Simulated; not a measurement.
### How AlNi (Pm-3m) expands on warming

It takes space group Pm-3m (No. 221, cubic). Conventional cell: a = 2.862 Å, b = 2.862 Å, c = 2.862 Å, α = 90.00°, β = 90.00°, γ = 90.00°. Nearest to Al lie 8 Ni at 2.48 Å. Ni has 8 Al at 2.48 Å nearest. Farther neighbours are not listed.

```
Al Ni
1.0
     2.86202    0.00000    0.00000
     0.00000    2.86202    0.00000
     0.00000    0.00000    2.86202
Al Ni
1 1
Direct
  0.00000 0.00000 0.00000
  0.50000 0.50000 0.50000
```

```
method                                           : DFT PBEsol, scalar-relativistic, plane waves, PAW
program                                          : unnamed code
settings of one run                              : cutoff 487.2 eV, 16×16×16 k-mesh, Methfessel-Paxton occupations, smearing width 0.2 eV, search for lower states off, highest temperature 900 K, menu sort converge, 4×4×4 q-mesh, PAW set soft 2
cost                                             : 8 runs, 49 min in all on 8 threads of Arm Neoverse V2, shared host (the runs of this entry)
notes                                            : The database entry behind the starting cell differs from later determinations by our own check (about 0.2 % short). This run has no spin polarisation, although Ni can carry a moment. The program’s warnings: thermal expansion settings. The run has no spin polarisation although the cell holds an element with an open d or f shell; a magnetic state could change the volume and the force constants.
settings of these figures                        : PBEsol, 487.2 eV, k 16×16×16, q 4×4×4
volume expansion coefficient at 298 K            : 38.38 1e-6/K
C_P at 298 K                                     : 23.12 J/mol-atom/K
entropy at 298 K                                 : 26.57 J/mol-atom/K
isothermal bulk modulus at 298 K                 : 162.5 GPa
Grüneisen parameter at 298 K                     : 1.974
volume at 298 K                                  : 11.88 Å³/atom
principal linear expansion coefficients at 298 K : 12.79, 12.79, 12.79 1e-6/K
```

Near room temperature AlNi expands by 38.4 × 10⁻⁶/K in volume by PBEsol, with C_P = 23.1 J/(mol K) per mole of atoms and B_T = 163 GPa. C_P at room temperature is 93 % of the classical 3R an atom; C_V is 91 %, and the rest is expansion work. In this metal the study includes the electrons' free energy, which adds a term that grows with temperature, so the heat capacities need not level off at 3R.

[Logs are printed without paths, hosts, clocks, repeated set-up lines and the standing remarks that a program may print on its own settings, such as how far it seeks lower states.]

[Hosts, paths, dates, database ids (printed as entryN), source tags and the programs' standing remarks are cut or masked in the printed files.]

[A step with changed settings may run another functional than the one named; its input shows which.]
